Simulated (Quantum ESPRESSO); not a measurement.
# CuF2: which magnetic order is lowest, part 3 of 3

Does CuF2 prefer parallel or opposed moments, or none?

Quantum ESPRESSO 7.5; PBE with U = 6 eV on Cu d (ortho-atomic projectors); plane waves with GBRV 1.5 PBE potentials, no spin-orbit coupling.

So far, absolute magnetization (μB): step 2 (start 1: ferro ++) 2.11; step 3 (run 2 (antiferro +−)) 1.94.

**6. Run 5 (antiferro q=(1/2,0,0) +−−+)**

The cell is doubled to 12 atoms to hold this order.

pw.in

```
&CONTROL
  calculation = 'scf'
  prefix = 'pwscf'
  outdir = './tmp'
  pseudo_dir = './pseudo'
  disk_io = 'nowf'
/
&SYSTEM
  ibrav = 0
  celldm(1) = 8
  nat = 12
  ntyp = 3
  ecutwfc = 40
  ecutrho = 280
  nbnd = 83
  occupations = 'smearing'
  smearing = 'fd'
  degauss = 0.00367493
  nspin = 2
  starting_magnetization(1) = 0.0526
  starting_magnetization(2) = -0.0526
  starting_magnetization(3) = 0
/
&ELECTRONS
  conv_thr = 2.4d-08
  electron_maxstep = 150
  mixing_beta = 0.3
/
ATOMIC_SPECIES
Cu1    63.5460 cu_pbe_v1.2.uspp.F.UPF
Cu2    63.5460 cu_pbe_v1.2.uspp.F.UPF
F      18.9984 f_pbe_v1.4.uspp.F.UPF
CELL_PARAMETERS alat
   1.5684726834394    0.0000000000000    0.0000000000000
   0.0000000000000    1.0724195757251    0.0000000000000
  -0.6583022279400    0.0000000000000    1.0768918614287
ATOMIC_POSITIONS crystal
Cu1     0.0000000000    0.0000000000    0.0000000000
Cu2     0.5000000000    0.0000000000    0.0000000000
Cu2     0.0000000000    0.5000000000    0.5000000000
Cu1     0.5000000000    0.5000000000    0.5000000000
F       0.1280000000    0.3000000000    0.3000000000
F       0.6280000000    0.3000000000    0.3000000000
F       0.3720000000    0.8000000000    0.2000000000
F       0.8720000000    0.8000000000    0.2000000000
F       0.3720000000    0.7000000000    0.7000000000
F       0.8720000000    0.7000000000    0.7000000000
F       0.1280000000    0.2000000000    0.8000000000
F       0.6280000000    0.2000000000    0.8000000000
K_POINTS automatic
4 8 8 0 0 0
HUBBARD {ortho-atomic}
U Cu1-3d 6.0000
U Cu2-3d 6.0000
```

Started as:

```console
$ OMP_NUM_THREADS=1 mpirun -n 4 pw.x -nk 4 -in pw.in > pw.out
```

The log of the run:

```text
     [... lines left out ...]
Program PWSCF v.7.5 starts
     [... lines left out ...]
     number of atoms/cell      =           12
     [... lines left out ...]
     number of electrons       =       132.00
     number of Kohn-Sham states=           83
     kinetic-energy cutoff     =      40.0000  Ry
     charge density cutoff     =     280.0000  Ry
     scf convergence threshold =      2.4E-08
     [... lines left out ...]
      4 Sym. Ops., with inversion, found ( 2 have fractional translation)
     [... lines left out ...]
     number of k points=    90  Fermi-Dirac smearing, width (Ry)=  0.0037
     [... lines left out ...]
     iteration # 15     ecut=    40.00 Ry     beta= 0.30
     [... lines left out ...]
     Magnetic moment per site  (integrated on atomic sphere of radius R)
     atom   1 (R=0.186)  charge= 16.2576  magn=  0.8093
     atom   2 (R=0.186)  charge= 16.2576  magn= -0.8093
     atom   3 (R=0.186)  charge= 16.2576  magn= -0.8093
     atom   4 (R=0.186)  charge= 16.2576  magn=  0.8093
     atom   5 (R=0.186)  charge=  6.3416  magn= -0.0024
     atom   6 (R=0.186)  charge=  6.3416  magn=  0.0024
     atom   7 (R=0.186)  charge=  6.3416  magn= -0.0024
     atom   8 (R=0.186)  charge=  6.3416  magn=  0.0024
     atom   9 (R=0.186)  charge=  6.3416  magn=  0.0024
     atom  10 (R=0.186)  charge=  6.3416  magn= -0.0024
     atom  11 (R=0.186)  charge=  6.3416  magn=  0.0024
     atom  12 (R=0.186)  charge=  6.3416  magn= -0.0024
     [... lines left out ...]
     Tr[ns(  1)] (up, down, total) =   4.96594  4.14925  9.11519
     [... lines left out ...]
     Tr[ns(  2)] (up, down, total) =   4.14925  4.96594  9.11519
     [... lines left out ...]
     Tr[ns(  3)] (up, down, total) =   4.14925  4.96594  9.11519
     [... lines left out ...]
     Tr[ns(  4)] (up, down, total) =   4.96594  4.14925  9.11519
     [... lines left out ...]
     the Fermi energy is     5.7399 ev
!    total energy              =   -2003.86079607 Ry
     estimated scf accuracy    <       0.00000001 Ry
     smearing contrib. (-TS)   =      -0.00000000 Ry
     [... lines left out ...]
     total magnetization       =    -0.00 Bohr mag/cell
     absolute magnetization    =     3.88 Bohr mag/cell
     convergence has been achieved in  15 iterations
```

It took 11 min on 4 MPI ranks of Arm Neoverse V1, shared host; peak memory 1.7 GiB; 43 min of CPU time.

Read from the output:

| Quantity | Value |
| --- | --- |
| smearing term TS | 1.28e-12 eV |
| magnetization | 0 μB |
| absolute magnetization | 3.876 μB |
| final state | antiferromagnetic |
| largest moment | 0.8093 μB |

**7. Start 6: antiferro q=(1/2,1/2,1/2) +−+−**

This order needs a doubled cell of 12 atoms.

pw.in

```
&CONTROL
  calculation = 'scf'
  prefix = 'pwscf'
  outdir = './tmp'
  pseudo_dir = './pseudo'
  disk_io = 'nowf'
/
&SYSTEM
  ibrav = 0
  celldm(1) = 8
  nat = 12
  ntyp = 3
  ecutwfc = 40
  ecutrho = 280
  nbnd = 83
  occupations = 'smearing'
  smearing = 'fd'
  degauss = 0.00367493
  nspin = 2
  starting_magnetization(1) = 0.0526
  starting_magnetization(2) = -0.0526
  starting_magnetization(3) = 0
/
&ELECTRONS
  conv_thr = 2.4d-08
  electron_maxstep = 150
  mixing_beta = 0.3
/
ATOMIC_SPECIES
Cu1    63.5460 cu_pbe_v1.2.uspp.F.UPF
Cu2    63.5460 cu_pbe_v1.2.uspp.F.UPF
F      18.9984 f_pbe_v1.4.uspp.F.UPF
CELL_PARAMETERS alat
   1.5684726834394    0.0000000000000    0.0000000000000
   0.7842363417197    1.0724195757251    0.0000000000000
   0.1259341137797    0.0000000000000    1.0768918614287
ATOMIC_POSITIONS crystal
Cu1     0.0000000000    0.0000000000    0.0000000000
Cu2     0.5000000000    0.0000000000    0.0000000000
Cu1     0.5000000000    0.5000000000    0.5000000000
Cu2     0.0000000000    0.5000000000    0.5000000000
F       0.8280000000    0.3000000000    0.3000000000
F       0.3280000000    0.3000000000    0.3000000000
F       0.8720000000    0.8000000000    0.2000000000
F       0.3720000000    0.8000000000    0.2000000000
F       0.6720000000    0.7000000000    0.7000000000
F       0.1720000000    0.7000000000    0.7000000000
F       0.6280000000    0.2000000000    0.8000000000
F       0.1280000000    0.2000000000    0.8000000000
K_POINTS automatic
4 8 8 0 0 0
HUBBARD {ortho-atomic}
U Cu1-3d 6.0000
U Cu2-3d 6.0000
```

The log of the run:

```text
     [... lines left out ...]
Program PWSCF v.7.5 starts
     [... lines left out ...]
     number of atoms/cell      =           12
     [... lines left out ...]
     number of electrons       =       132.00
     number of Kohn-Sham states=           83
     kinetic-energy cutoff     =      40.0000  Ry
     charge density cutoff     =     280.0000  Ry
     scf convergence threshold =      2.4E-08
     [... lines left out ...]
      2 Sym. Ops., with inversion, found
     [... lines left out ...]
     number of k points=   132  Fermi-Dirac smearing, width (Ry)=  0.0037
     [... lines left out ...]
     iteration # 17     ecut=    40.00 Ry     beta= 0.30
     [... lines left out ...]
     Magnetic moment per site  (integrated on atomic sphere of radius R)
     atom   1 (R=0.186)  charge= 16.2567  magn=  0.8172
     atom   2 (R=0.186)  charge= 16.2567  magn= -0.8172
     atom   3 (R=0.186)  charge= 16.2569  magn=  0.8154
     atom   4 (R=0.186)  charge= 16.2569  magn= -0.8154
     atom   5 (R=0.186)  charge=  6.3420  magn=  0.0748
     atom   6 (R=0.186)  charge=  6.3420  magn= -0.0748
     atom   7 (R=0.186)  charge=  6.3418  magn=  0.0024
     atom   8 (R=0.186)  charge=  6.3418  magn= -0.0024
     atom   9 (R=0.186)  charge=  6.3420  magn= -0.0748
     atom  10 (R=0.186)  charge=  6.3420  magn=  0.0748
     atom  11 (R=0.186)  charge=  6.3418  magn= -0.0024
     atom  12 (R=0.186)  charge=  6.3418  magn=  0.0024
     [... lines left out ...]
     Tr[ns(  1)] (up, down, total) =   4.96756  4.14436  9.11192
     [... lines left out ...]
     Tr[ns(  2)] (up, down, total) =   4.14436  4.96756  9.11192
     [... lines left out ...]
     Tr[ns(  3)] (up, down, total) =   4.96696  4.14522  9.11218
     [... lines left out ...]
     Tr[ns(  4)] (up, down, total) =   4.14522  4.96696  9.11218
     [... lines left out ...]
     the Fermi energy is     5.7537 ev
!    total energy              =   -2003.85767244 Ry
     estimated scf accuracy    <       0.00000001 Ry
     smearing contrib. (-TS)   =      -0.00000000 Ry
     [... lines left out ...]
     total magnetization       =     0.00 Bohr mag/cell
     absolute magnetization    =     4.04 Bohr mag/cell
     convergence has been achieved in  17 iterations
```

Run time: 17 min. Hardware: 4 MPI ranks; peak memory 2.2 GiB; 68 min of CPU time.

Read from the output:

| Property | Result |
| --- | --- |
| smearing term TS | 1.00e-11 eV |
| magnetization | 0 μB |
| absolute magnetization | 4.039 μB |
| final state | antiferromagnetic |
| largest moment | 0.8172 μB |

**8. Run 7, typed as no spin polarisation**

pw.in

```
&CONTROL
  calculation = 'scf'
  prefix = 'pwscf'
  outdir = './tmp'
  pseudo_dir = './pseudo'
  disk_io = 'nowf'
/
&SYSTEM
  ibrav = 0
  celldm(1) = 8
  nat = 6
  ntyp = 2
  ecutwfc = 40
  ecutrho = 280
  nbnd = 44
  occupations = 'smearing'
  smearing = 'fd'
  degauss = 0.00367493
/
&ELECTRONS
  conv_thr = 1.2d-08
  electron_maxstep = 150
  mixing_beta = 0.3
/
ATOMIC_SPECIES
Cu     63.5460 cu_pbe_v1.2.uspp.F.UPF
F      18.9984 f_pbe_v1.4.uspp.F.UPF
CELL_PARAMETERS alat
   0.7842363417197    0.0000000000000    0.0000000000000
   0.0000000000000    1.0724195757251    0.0000000000000
  -0.6583022279400    0.0000000000000    1.0768918614287
ATOMIC_POSITIONS crystal
Cu      0.0000000000    0.0000000000    0.0000000000
Cu      0.0000000000    0.5000000000    0.5000000000
F       0.2560000000    0.3000000000    0.3000000000
F       0.7440000000    0.8000000000    0.2000000000
F       0.7440000000    0.7000000000    0.7000000000
F       0.2560000000    0.2000000000    0.8000000000
K_POINTS automatic
8 8 8 0 0 0
HUBBARD {ortho-atomic}
U Cu-3d 6.0000
```

The log of the run:

```text
     [... lines left out ...]
Program PWSCF v.7.5 starts
     [... lines left out ...]
     number of atoms/cell      =            6
     [... lines left out ...]
     number of electrons       =        66.00
     number of Kohn-Sham states=           44
     kinetic-energy cutoff     =      40.0000  Ry
     charge density cutoff     =     280.0000  Ry
     scf convergence threshold =      1.2E-08
     [... lines left out ...]
      4 Sym. Ops., with inversion, found ( 2 have fractional translation)
     [... lines left out ...]
     number of k points=   170  Fermi-Dirac smearing, width (Ry)=  0.0037
     [... lines left out ...]
     iteration # 11     ecut=    40.00 Ry     beta= 0.30
     [... lines left out ...]
     Tr[ns(  1)] =   9.28253
     [... lines left out ...]
     Tr[ns(  2)] =   9.28253
     [... lines left out ...]
     the Fermi energy is     5.6816 ev
!    total energy              =   -1001.80361520 Ry
     estimated scf accuracy    <          1.2E-09 Ry
     smearing contrib. (-TS)   =      -0.00176692 Ry
     [... lines left out ...]
     convergence has been achieved in  11 iterations
```

Run time: 80 s. Hardware: 4 MPI ranks; peak memory 0.63 GiB; 5.3 min of CPU time.

Read from the output:

```
smearing term TS : 0.02404 eV
final state      : non-magnetic (no spin polarisation)
```

**9. Ranking**

An order is kept where moments of 0.15 μB or more survive with the typed signs; meshes match where a doubled cell samples the same k points as the first cell.

Orders:

```csv
start,final state,typed order kept,energy over the lowest (meV a seeded atom),largest site moment (μB),net moment (μB a cell of the first run),mesh matched,CPU time (s)
ferro ++,ferromagnetic,yes,21.77,0.8259,2,yes,932.4
antiferro +-,antiferromagnetic,yes,1.856,0.8097,0,yes,1317
"antiferro q=(1/2,1/2,0) +-+-",antiferromagnetic,yes,12.07,0.8171,0,yes,2589
"antiferro q=(0,1/2,0) +-+-",antiferromagnetic,yes,10.42,0.8167,0,yes,2614
"antiferro q=(1/2,0,0) +--+",antiferromagnetic,yes,0,0.8093,0,yes,2551
"antiferro q=(1/2,1/2,1/2) +-+-",antiferromagnetic,yes,10.62,0.8172,0,yes,4094
no spin polarisation,non-magnetic,-,862.5,0,0,yes,318.1
```

**10. Occupations of the corrected shells in the lowest state**

Occupations of the Hubbard shells:

```csv
block,type,shell,spin,electrons,occupation numbers
1,Cu1,3d,up,4.966,0.989 0.993 0.994 0.995 0.995
1,Cu1,3d,down,4.149,0.186 0.986 0.992 0.992 0.993
2,Cu2,3d,up,4.149,0.186 0.986 0.992 0.992 0.993
2,Cu2,3d,down,4.966,0.989 0.993 0.994 0.995 0.995
3,Cu2,3d,up,4.149,0.186 0.986 0.992 0.992 0.993
3,Cu2,3d,down,4.966,0.989 0.993 0.994 0.995 0.995
4,Cu1,3d,up,4.966,0.989 0.993 0.994 0.995 0.995
4,Cu1,3d,down,4.149,0.186 0.986 0.992 0.992 0.993
```

**11. Outcome**

| Item | Value |
| --- | --- |
| lowest state found | antiferromagnetic (from antiferro q=(1/2,0,0) +--+) |
| largest site moment | 0.809 μB |
| next state with moments | antiferromagnetic, 1.86 meV a seeded atom higher |
| state without moments (under the same U) | 862 meV a seeded atom higher |

What this shows: The two lowest states lie so close that the mesh, the smearing, the functional or spin–orbit coupling could swap them. Under a U the spinless run pays the Hubbard penalty of a partly filled shell, so its energy overstates what forming the moments gains. Only these 7 starts were compared; other wavevectors, canted and longer-period orders were not.

[Logs and program files are shortened in this print: banners, set-up blocks, solver, clock and traceback lines can be left out without a mark of their own.]

[Logs are printed without paths, hosts, clocks, repeated set-up lines and the standing remarks that a program may print on its own settings, such as how far it seeks lower states.]

[Hosts, paths, dates, database ids (printed as entryN), source tags and the programs' standing remarks are cut or masked in the printed files.]

[Where a cell is said to come from a database of computed structures, the database is the Materials Project.]
